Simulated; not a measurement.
**NiH2S2 (model structure): what the settings do to the optical spectrum**

Aim: to see which settings the spectrum of NiH2S2 (model structure) depends on, and what each costs. The structure is a model built here, which may or may not match a known phase.

Main program and level: unnamed code; DFT, PBE, plane-wave PAW, default files, scalar-relativistic, independent-particle optical response without local fields.

Most raw output is cut from this account.

**1. The structure**

The cell holds 5 atoms: 1 Ni, 2 S and 2 H. Cell: a = 3.851 Å, b = 3.851 Å, c = 33.521 Å, α = 90.0°, β = 90.0°, γ = 60.4°. All O replaced by S in a single layer of NiH2O2. Vacuum lies along c. The height across the vacuum is the one that the program set for its solve, not the one typed.

**2. Relaxation**

The structure was built or cut out here, so it is relaxed before any spectrum is computed.

This step: DFT, PBE, plane-wave PAW, default files, scalar-relativistic, relaxation.

Contents of input.yaml:

```yaml
crystal:
  lattice:
    - [3.85100673, 0.0, 0.0]
    - [1.9024472, 3.34827531, 0.0]
    - [0.0, 0.0, 19.98172411]
  atoms:
    - { symbol: Ni, position: [0.33172704, 0.33172704, 0.5], spin: 1.0 }
    - { symbol: S, position: [0.66345408, 0.66345408, 0.43772273] }
    - { symbol: S, position: [0.0, 0.0, 0.56227727] }
    - { symbol: H, position: [0.66348674, 0.66348674, 0.37837114] }
    - { symbol: H, position: [0.99996735, 0.99996735, 0.62162886] }
  periodic: [true, true, false]
magnetization:
  spin_polarized: true
kpoints:
  mp_grid: { grid: [8, 8, 1] }
scf:
  occupations: { method: fermi_dirac, width: 0.05 }
hamiltonian:
  xc: pbe
  pseudopotentials: { kind: paw }
output:
  forces: true
  stress: true
relax:
  f_tol: 0.02
  max_steps: 50
  cell: {}
```

Command:

```console
dft run input.yaml --threads 4 --pin off --max-ram 8192MiB --backend cpu --events-out ev --progress --plain --runs-dir out
```

Wall time 47 s (4 threads of Intel Xeon Platinum 8488C (Sapphire Rapids), shared host); peak memory 1 GiB; 2.9 min of CPU time.

With the open boundary the program solves in a cell lengthened to 33.5 Å along the normal; volumes below are of that cell.

Relaxation path:

```
step  energy less that of the first step (eV)  largest force component (eV/Å)  volume (Å³)
   1                                   0.0000                          7.4994       432.23
   2                                  -0.9052                          2.5907       428.47
   3                                  -1.1861                          0.7766       408.91
   4                                  -1.2216                          0.0487       397.56
   5                                  -1.2232                          0.0306       394.77
   6                                  -1.2234                          0.0114       394.74
   7                                  -1.2235                          0.0039       394.59
  8*                                  -1.2206                          0.0025       394.59
   9                                  -1.2207                          0.0004       394.36
 10*                                  -1.2207                          0.0004       394.36
```

Relaxation steps marked * repeat the geometry before them on a plane-wave basis chosen anew for their cell, so energy and pressure can jump there.

The run keeps the 4 symmetry operations that it works with, so distortions that break them were not tested.

```csv
cell as run,before,after,change
a (Å),3.851,3.685,-4.3 %
b (Å),3.851,3.685,-4.3 %
γ (°),60.40,60.03,-0.6 %
```

The atoms that moved most (Å, along periodic axes as changes of fractional coordinates times the final cell, across vacuum about the mean position):

| atom | dx | dy | dz | length |
| --- | --- | --- | --- | --- |
| S3 | -0.009 | -0.005 | -0.113 | 0.113 |
| S2 | 0.009 | 0.005 | 0.113 | 0.113 |
| H4 | 0.008 | 0.004 | -0.061 | 0.061 |
| H5 | -0.008 | -0.004 | 0.061 | 0.061 |

Final coordinates:

```xyz
5
Lattice="3.6852 0.0118 0.0000 1.8308 3.1983 0.0000 0.0000 0.0000 33.5214" Properties=species:S:1:pos:R:3
Ni    1.8298    1.0649    9.9909
S     3.6685    2.1349    8.8593
S    -0.0089   -0.0052   11.1224
H     3.6673    2.1342    7.4999
H     5.5082    3.2055   12.4818
```

The relaxation ends with a largest force component of 3.7e-4 eV/Å.

**3. Spectrum**

The spectrum is a sum over vertical transitions between filled and empty bands at the fixed density, so many empty bands are needed.

This step: DFT, PBE, plane-wave PAW, default files, scalar-relativistic, independent-particle optical response without local fields.

Contents of input.yaml:

```yaml
crystal:
  lattice:
    - [3.6851582816, 0.0117883687, 0.0]
    - [1.8307653693, 3.1982540063, 0.0]
    - [0.0, 0.0, 19.98]
  atoms:
    - { symbol: Ni, position: [0.331727042, 0.331727042, 0.5], spin: 1.0 }
    - { symbol: S, position: [0.6650673517, 0.6650673517, 0.4433641129] }
    - { symbol: S, position: [-0.0016132677, -0.0016132677, 0.5566358871] }
    - { symbol: H, position: [0.6648541562, 0.6648541562, 0.3753281653] }
    - { symbol: H, position: [0.9985999278, 0.9985999278, 0.6246718347] }
magnetization:
  spin_polarized: true
kpoints:
  mp_grid: { grid: [8, 8, 1] }
scf:
  occupations: { method: gaussian, width: 0.02 }
hamiltonian:
  xc: pbe
  pseudopotentials: { kind: paw }
output:
  optics:
    e_range: [0, 12]
    de: 0.05
    sigma: 0.15
    nscf_kmesh: { grid: [12, 12, 1] }
    bands: { spectra_wanted_up_to: 12 }
```

Run time: 36 s. Hardware: 4 threads; peak memory 1.7 GiB.

Read-outs, printed or worked out from the files:

| Property | Result |
| --- | --- |
| magnetization | 2 μB |
| absolute magnetization | 2.076 μB |
| site moments | 1.325, 0.06073, 0.06073, 0.006051, 0.006051 μB |
| static polarisability along x | 3.096 Å |
| onset (0.5 % absorbance, or the direct gap if higher) | 1.498 eV |
| strongest absorbance peak | 6.973 eV |
| peak absorbance | 15.07 % |
| least direct gap on the mesh | 1.498 eV |
| bands summed | 56 |
| spectra valid up to | 16.07 eV |
| program's estimate of the k-sum error in Im epsilon | 0.06 % |
| electrons in the f-sum | 15.14 |

The absorbance of the free sheet, E ∥ x or y by photon energy; read off at these points:

```csv
photon energy (eV),"absorbance of the free sheet, E ∥ x or y (%)"
1.00,0
1.50,1.10
2.00,2.16
2.25,3.69
2.50,2.34
3.00,4.61
3.20,9.30
3.50,7.00
4.00,5.19
4.50,4.21
5.00,1.89
5.50,2.86
6.00,5.36
6.50,11.1
7.00,15.0
7.50,12.1
8.00,12.0
8.50,8.83
9.00,7.91
9.50,11.4
10.00,9.96
10.50,11.1
10.65,12.0
11.00,10.0
11.50,8.33
12.00,6.91
```

The most distinct maxima of the absorbance of the free sheet, E ∥ x or y lie at 3.20, 6.95, 9.45 and 10.65 eV, the highest at 6.95 eV. 

**4. Sum at the mesh points, 11×11×1**

Without k·p interpolation the sum runs over the mesh points alone, as most programs do it; it is cheaper and noisier.

input.yaml, as its differences from that of step 3:

```diff
@@ -25,3 +25,4 @@
     sigma: 0.15
-    nscf_kmesh: { grid: [12, 12, 1] }
+    nscf_kmesh: { grid: [11, 11, 1] }
+    kdotp_interpolation: "off"
     bands: { spectra_wanted_up_to: 12 }
```

The job ended after 18 s (4 threads; peak memory 1.2 GiB; 70 s of CPU time).

Numbers from this step:

| Item | Value |
| --- | --- |
| static polarisability along x | 3.097 Å |
| least direct gap on the mesh | 1.501 eV |
| spectra valid up to | 16.21 eV |
| electrons in the f-sum | 15.15 |

The sum runs over mesh points 0.18 Å⁻¹ apart with no interpolation, so peaks are partly noise of the mesh and static values carry its error.

The absorbance of the free sheet has structure finer than the step of the table below, so its rows give means over 0.5 eV, whole bins alone (the curve runs from 0 to 12 eV). Peaks (eV: height): base run 3.20: 9.30, 6.95: 15.0, 9.45: 11.5, 10.65: 12.0; sum at the mesh points, 11×11×1 3.20: 9.25, 6.90: 16.5, 7.75: 14.2, 8.75: 9.95, 9.50: 12.9, 10.20: 11.5, 10.65: 12.1.

The runs together. Table of absorbance of the free sheet by photon energy; means over each step:

```
photon energy (eV)  base run (%)  sum at the mesh points, 11×11×1 (%)
               1.0       0.00146                              0.00147
               1.5          1.18                                 1.19
               2.0          2.59                                 2.61
               2.5          2.85                                 2.83
               3.0          5.47                                 5.56
               3.5          7.15                                 7.14
               4.0          5.22                                 5.27
               4.5          4.13                                 3.86
               5.0          1.98                                 2.14
               5.5          3.15                                 3.12
               6.0          5.99                                 6.12
               6.5          11.1                                 10.5
               7.0          14.5                                 15.3
               7.5          12.3                                 11.6
               8.0          11.4                                 11.9
               8.5          8.91                                 8.50
               9.0          8.36                                 8.29
               9.5          10.8                                 11.3
              10.0          10.0                                 9.89
              10.5          11.2                                 10.9
              11.0          10.1                                 10.1
              11.5          8.54                                 8.70
```

The static polarisability stays at 3.10 Å and the least direct gap stays at 1.50 eV, in 51 % of the base run's time.

**5. Results**

- static polarisability along x: 3.10 Å
- onset (0.5 % absorbance, or the direct gap if higher): 1.50 eV
- strongest absorbance peak: 6.97 eV
- peak absorbance: 15.1 %

**Reading.** The static polarisability changes by under 1 % in “sum at the mesh points, 11×11×1”. Lines 0.15 eV wide carry a tail of absorption under the direct gap, past the threshold already at 1.42 eV. Excitons and phonon-assisted transitions are missing, and so are local fields; PBE gaps are as a rule too small, which pulls the onset down and the polarisability up. In the base run ε includes the program's bounded estimate of what the bands above those summed add. The magnetic state comes from one start and need not be the lowest. In the base run the cell is 20.0 Å high, and the in-plane polarisability is (ε − 1) times that height over 4π; a run in another cell uses its own height.

[Logs are printed without paths, hosts, clocks, repeated set-up lines and the standing remarks that a program may print on its own settings, such as how far it seeks lower states.]

[Hosts, paths, dates, database ids (printed as entryN), source tags and the programs' standing remarks are cut or masked in the printed files.]
